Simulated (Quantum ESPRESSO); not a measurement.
## CrCoO4: which magnetic order is lowest

Wanted: the moments of CrCoO4 and the energy of each order that was tried.

Calculated with Quantum ESPRESSO 7.5; LDA; plane waves with GBRV 1.5 LDA potentials, no spin-orbit coupling.

## Step 1: The structure

Symmetry: Cmcm, No. 63, orthorhombic system. The conventional cell has a = 5.524 Å, b = 8.308 Å, c = 6.234 Å, α = 90.00°, β = 90.00°, γ = 90.00°. Cr has 4 O at 1.67 to 1.68 Å nearest. Nearest to Co lie 6 O at 2.00 to 2.10 Å. O has 1 Cr at 1.67 Å and 1 Co at 2.00 Å nearest. Nearest to O lie 1 Cr at 1.68 Å and 2 Co at 2.10 Å. Farther neighbours and most contacts between anions are not listed.

The cell comes from the Crystallography Open Database.

## Step 2: Run 1, typed as ferro ++++

The signs are those of the starting moments on the seeded atoms, the atoms that are given a moment.

File pw.in:

```
&CONTROL
  calculation = 'scf'
  prefix = 'pwscf'
  outdir = './tmp'
  pseudo_dir = './pseudo'
  disk_io = 'nowf'
/
&SYSTEM
  ibrav = 0
  celldm(1) = 8
  nat = 12
  ntyp = 3
  ecutwfc = 40
  ecutrho = 280
  nbnd = 77
  occupations = 'smearing'
  smearing = 'fd'
  degauss = 0.00367493
  nspin = 2
  starting_magnetization(1) = 0.2143
  starting_magnetization(2) = 0.1765
  starting_magnetization(3) = 0
/
&ELECTRONS
  conv_thr = 2.4d-08
  electron_maxstep = 150
  mixing_beta = 0.3
/
ATOMIC_SPECIES
Cr     51.9961 cr_lda_v1.5.uspp.F.UPF
Co     58.9332 co_lda_v1.2.uspp.F.UPF
O      15.9990 o_lda_v1.2.uspp.F.UPF
CELL_PARAMETERS alat
   0.6524279445270   -0.9812402902119    0.0000000000000
   0.6524279445270    0.9812402902119    0.0000000000000
   0.0000000000000    0.0000000000000    1.4725690826146
ATOMIC_POSITIONS crystal
Cr      0.6430000000    0.3570000000    0.2500000000
Cr      0.3570000000    0.6430000000    0.7500000000
Co      0.0000000000    0.0000000000    0.0000000000
Co      0.0000000000    0.0000000000    0.5000000000
O       0.7600000000    0.2400000000    0.0330000000
O       0.2400000000    0.7600000000    0.5330000000
O       0.2400000000    0.7600000000    0.9670000000
O       0.7600000000    0.2400000000    0.4670000000
O       0.7780000000    0.7220000000    0.2500000000
O       0.2220000000    0.2780000000    0.7500000000
O       0.7220000000    0.7780000000    0.7500000000
O       0.2780000000    0.2220000000    0.2500000000
K_POINTS automatic
4 4 4 0 0 0
```

Launch:

```bash
OMP_NUM_THREADS=1 mpirun -n 4 pw.x -nk 4 -in pw.in > pw.out
```

Log:

```text
Program PWSCF v.7.5 starts

     Message from routine setup:
     using ibrav=0 with symmetry is DISCOURAGED, use correct ibrav instead

     K-points division:     npool     =       4
     Subspace diagonalization in iterative solution of the eigenvalue problem:

     G-vector sticks info
     --------------------
     sticks:   dense  smooth     PW     G-vecs:    dense   smooth      PW
     Sum        1827    1035    323                76365    32977    5553

     Using Slab Decomposition

     bravais-lattice index     =            0
     lattice parameter (alat)  =       8.0000  a.u.
     unit-cell volume          =     965.3472 (a.u.)^3
     number of atoms/cell      =           12
     number of atomic types    =            3
     number of electrons       =       110.00
     number of Kohn-Sham states=           77
     kinetic-energy cutoff     =      40.0000  Ry
     charge density cutoff     =     280.0000  Ry
     scf convergence threshold =      2.4E-08
     mixing beta               =       0.3000
     number of iterations used =            8  plain     mixing
     Exchange-correlation= SLA  PZ   NOGX NOGC
                           (   1   1   0   0   0   0   0)

     celldm(1)=   8.000000  celldm(2)=   0.000000  celldm(3)=   0.000000
     celldm(4)=   0.000000  celldm(5)=   0.000000  celldm(6)=   0.000000

     crystal axes: (cart. coord. in units of alat)
               a(1) = (   0.652428  -0.981240   0.000000 )
               a(2) = (   0.652428   0.981240   0.000000 )
               a(3) = (   0.000000   0.000000   1.472569 )

     reciprocal axes: (cart. coord. in units 2 pi/alat)
               b(1) = (  0.766368 -0.509559  0.000000 )
               b(2) = (  0.766368  0.509559 -0.000000 )
               b(3) = ( -0.000000  0.000000  0.679085 )

     PseudoPot. # 1 for Cr read from file:
     cr_lda_v1.5.uspp.F.UPF
     Pseudo is Ultrasoft + core correction, Zval = 14.0
     Generated by new atomic code, or converted to UPF format
     Using radial grid of  857 points,  6 beta functions with:
                l(1) =   0
                l(2) =   0
                l(3) =   1
                l(4) =   1
                l(5) =   2
                l(6) =   2
     Q(r) pseudized with  8 coefficients,  rinner =    0.950   0.950   0.950
                                                       0.950   0.950

     PseudoPot. # 2 for Co read from file:
     co_lda_v1.2.uspp.F.UPF
     Pseudo is Ultrasoft + core correction, Zval = 17.0
     Generated by new atomic code, or converted to UPF format
     Using radial grid of  863 points,  6 beta functions with:
                l(1) =   0
                l(2) =   0
                l(3) =   1
                l(4) =   1
                l(5) =   2
                l(6) =   2
     Q(r) pseudized with  8 coefficients,  rinner =    1.200   1.200   1.200
                                                       1.200   1.200

     PseudoPot. # 3 for O  read from file:
     o_lda_v1.2.uspp.F.UPF
     Pseudo is Ultrasoft + core correction, Zval =  6.0
     Generated by new atomic code, or converted to UPF format
     Using radial grid of  737 points,  5 beta functions with:
                l(1) =   0
                l(2) =   0
                l(3) =   1
                l(4) =   1
                l(5) =   2
     Q(r) pseudized with  8 coefficients,  rinner =    0.900   0.900   0.900
                                                       0.900   0.900

     atomic species   valence    mass     pseudopotential
     Cr               14.00    51.99610     Cr( 1.00)
     Co               17.00    58.93320     Co( 1.00)
     O                 6.00    15.99900     O ( 1.00)

     Starting magnetic structure
     atomic species   magnetization
     Cr              0.214
     Co              0.176
     O               0.000

      8 Sym. Ops., with inversion, found ( 4 have fractional translation)

   Cartesian axes

     site n.     atom                  positions (alat units)
         1        Cr     tau(   1) = (   0.6524279  -0.2806347   0.3681423  )
         2        Cr     tau(   2) = (   0.6524279   0.2806347   1.1044268  )
         3        Co     tau(   3) = (   0.0000000   0.0000000   0.0000000  )
         4        Co     tau(   4) = (   0.0000000   0.0000000   0.7362845  )
         5        O      tau(   5) = (   0.6524279  -0.5102450   0.0485948  )
         6        O      tau(   6) = (   0.6524279   0.5102450   0.7848793  )
         7        O      tau(   7) = (   0.6524279   0.5102450   1.4239743  )
         8        O      tau(   8) = (   0.6524279  -0.5102450   0.6876898  )
         9        O      tau(   9) = (   0.9786419  -0.0549495   0.3681423  )
        10        O      tau(  10) = (   0.3262140   0.0549495   1.1044268  )
        11        O      tau(  11) = (   0.9786419   0.0549495   1.1044268  )
        12        O      tau(  12) = (   0.3262140  -0.0549495   0.3681423  )

     number of k points=    21  Fermi-Dirac smearing, width (Ry)=  0.0037
                       cart. coord. in units 2pi/alat
        k(    1) = (   0.0000000   0.0000000   0.0000000), wk =   0.0156250
        k(    2) = (   0.0000000   0.0000000   0.1697713), wk =   0.0312500
        k(    3) = (   0.0000000   0.0000000  -0.3395426), wk =   0.0156250
        k(    4) = (   0.1915920   0.1273898   0.0000000), wk =   0.0625000
        k(    5) = (   0.1915920   0.1273898   0.1697713), wk =   0.1250000
        [... 16 further k-points ...]

     Dense  grid:    76365 G-vectors     FFT dimensions: (  54,  54,  64)

     Smooth grid:    32977 G-vectors     FFT dimensions: (  40,  40,  48)

     Check: negative core charge=   -0.000018
     Generating pointlists ...
     new r_m :   0.1623 (alat units)  1.2985 (a.u.) for type    1
     new r_m :   0.1953 (alat units)  1.5625 (a.u.) for type    2
     new r_m :   0.1623 (alat units)  1.2985 (a.u.) for type    3

     Initial potential from superposition of free atoms

     starting charge     106.0000, renormalised to     110.0000

     negative rho (up, down):  5.301E-04 3.326E-04
     Starting wfcs are   78 randomized atomic wfcs

     Self-consistent Calculation

     iteration #  1     ecut=    40.00 Ry     beta= 0.30
     Davidson diagonalization with overlap
     ethr =  1.00E-02,  avg # of iterations =  5.4

     negative rho (up, down):  0.000E+00 5.552E-04

     total energy              =   -1179.04888465 Ry
     estimated scf accuracy    <      63.81001081 Ry

     total magnetization       =     8.33 Bohr mag/cell
     absolute magnetization    =     8.33 Bohr mag/cell

     iteration #  2     ecut=    40.00 Ry     beta= 0.30
     Davidson diagonalization with overlap
     ethr =  1.00E-02,  avg # of iterations =  3.0

     negative rho (up, down):  0.000E+00 1.312E-03

     total energy              =   -1206.66454419 Ry
     estimated scf accuracy    <      93.38235027 Ry

     total magnetization       =     1.21 Bohr mag/cell
     absolute magnetization    =     1.39 Bohr mag/cell

     iteration #  3     ecut=    40.00 Ry     beta= 0.30
     Davidson diagonalization with overlap
     ethr =  1.00E-02,  avg # of iterations =  3.0

     negative rho (up, down):  0.000E+00 1.674E-03

     total energy              =   -1206.30663874 Ry
     estimated scf accuracy    <      32.22821216 Ry

     total magnetization       =     1.24 Bohr mag/cell
     absolute magnetization    =     1.51 Bohr mag/cell

     [... further iterations left out ...]

     iteration # 54     ecut=    40.00 Ry     beta= 0.30
     Davidson diagonalization with overlap
     ethr =  1.17E-09,  avg # of iterations =  3.0

     negative rho (up, down):  7.550E-04 7.528E-04

     total energy              =   -1205.92459302 Ry
     estimated scf accuracy    <       0.00000782 Ry

     total magnetization       =     0.04 Bohr mag/cell
     absolute magnetization    =     0.04 Bohr mag/cell

     iteration # 55     ecut=    40.00 Ry     beta= 0.30
     Davidson diagonalization with overlap
     ethr =  1.17E-09,  avg # of iterations =  2.2

     negative rho (up, down):  7.542E-04 7.536E-04

     total energy              =   -1205.92459957 Ry
     estimated scf accuracy    <       0.00000009 Ry

     total magnetization       =    -0.00 Bohr mag/cell
     absolute magnetization    =     0.00 Bohr mag/cell

     iteration # 56     ecut=    40.00 Ry     beta= 0.30
     Davidson diagonalization with overlap
     ethr =  7.79E-11,  avg # of iterations =  2.0

     negative rho (up, down):  7.541E-04 7.537E-04

     total energy              =   -1205.92459961 Ry
     estimated scf accuracy    <       0.00000003 Ry

     total magnetization       =    -0.00 Bohr mag/cell
     absolute magnetization    =     0.00 Bohr mag/cell

     iteration # 57     ecut=    40.00 Ry     beta= 0.30
     Davidson diagonalization with overlap
     ethr =  2.39E-11,  avg # of iterations =  1.5

     negative rho (up, down):  7.540E-04 7.537E-04

     Magnetic moment per site  (integrated on atomic sphere of radius R)
     atom   1 (R=0.162)  charge=  9.7962  magn= -0.0001
     atom   2 (R=0.162)  charge=  9.7962  magn= -0.0001
     atom   3 (R=0.195)  charge= 14.3082  magn= -0.0000
     atom   4 (R=0.195)  charge= 14.3082  magn= -0.0000
     atom   5 (R=0.162)  charge=  4.5129  magn=  0.0000
     atom   6 (R=0.162)  charge=  4.5129  magn=  0.0000
     atom   7 (R=0.162)  charge=  4.5129  magn=  0.0000
     atom   8 (R=0.162)  charge=  4.5129  magn=  0.0000
     atom   9 (R=0.162)  charge=  4.5404  magn=  0.0000
     atom  10 (R=0.162)  charge=  4.5404  magn=  0.0000
     atom  11 (R=0.162)  charge=  4.5404  magn=  0.0000
     atom  12 (R=0.162)  charge=  4.5404  magn=  0.0000

     End of self-consistent calculation

     [... lines left out ...]
     the Fermi energy is     6.7597 ev

!    total energy              =   -1205.92459962 Ry
     estimated scf accuracy    <       0.00000001 Ry
     smearing contrib. (-TS)   =      -0.00623337 Ry
     internal energy E=F+TS    =   -1205.91836625 Ry

     The total energy is F=E-TS. E is the sum of the following terms:
     one-electron contribution =    -829.83745475 Ry
     hartree contribution      =     455.69692275 Ry
     xc contribution           =    -164.63079381 Ry
     ewald contribution        =    -667.14704044 Ry

     total magnetization       =    -0.00 Bohr mag/cell
     absolute magnetization    =     0.00 Bohr mag/cell

     convergence has been achieved in  57 iterations

=------------------------------------------------------------------------------=
   JOB DONE.
=------------------------------------------------------------------------------=
```

It took 9.3 min on 4 MPI ranks of Intel Xeon Platinum 8259CL at 2.50GHz (Skylake/Cascade Lake), shared host; peak memory 0.99 GiB; 37 min of CPU time.

Spin moment in the atom's sphere by atom:

```tsv
atom	spin moment in the atom's sphere (μB)
Cr1	-0.0001
Cr2	-0.0001
Co3	0.0000
Co4	0.0000
O5	0.0000
O6	0.0000
O7	0.0000
O8	0.0000
O9	0.0000
O10	0.0000
O11	0.0000
O12	0.0000
```

Read from the output:

- smearing term TS: 0.08481 eV
- magnetization: 0 μB
- absolute magnetization: 0 μB
- final state: non-magnetic

Valence density in the bc plane of the conventional cell at fractional x = 0.000, with atoms of Cr and Co and O within 0.2 Å of it. It is the smooth field of the valence electrons, not physical close to the nuclei.

Ten steps, logarithmic in the rise over the least value, from '0' (0 e/Å³) to '9' (38 e/Å³), each cell a mean:
```
96213442000000025653248
53101110000000124542124
11000000000013553321001
00000000000015775210000
00000000000015775210000
11000000000013553221001
43101110000001224542124
96213442000000025653148
97224653100000024553149
75124653100000012321136
21112333321000000100012
00001136762000000000000
00000147673100000000000
00001136762000000000000
21112333321000000000012
74124553100000002321136
96224653100000014553149
```
Columns run along b (8.3 Å), rows up along c (6.2 Å), edges of the conventional cell, whose origin can differ from the input's. Atoms in or near the plane, at fractional coordinates: Cr at (0.36, 0.25), Cr at (0.64, 0.75), Co at (0.00, 0.00), Co at (0.00, 0.50), O at (0.24, 0.03), O at (0.76, 0.53), O at (0.76, 0.97), O at (0.24, 0.47).

[end of part 1 of 2]

[Logs and program files are shortened in this print: banners, set-up blocks, solver, clock and traceback lines can be left out without a mark of their own.]

[Logs are printed without paths, hosts, clocks, repeated set-up lines and the standing remarks that a program may print on its own settings, such as how far it seeks lower states.]

[Hosts, paths, dates, database ids (printed as entryN), source tags and the programs' standing remarks are cut or masked in the printed files.]

[Where a cell is said to come from a database of computed structures, the database is the Materials Project.]
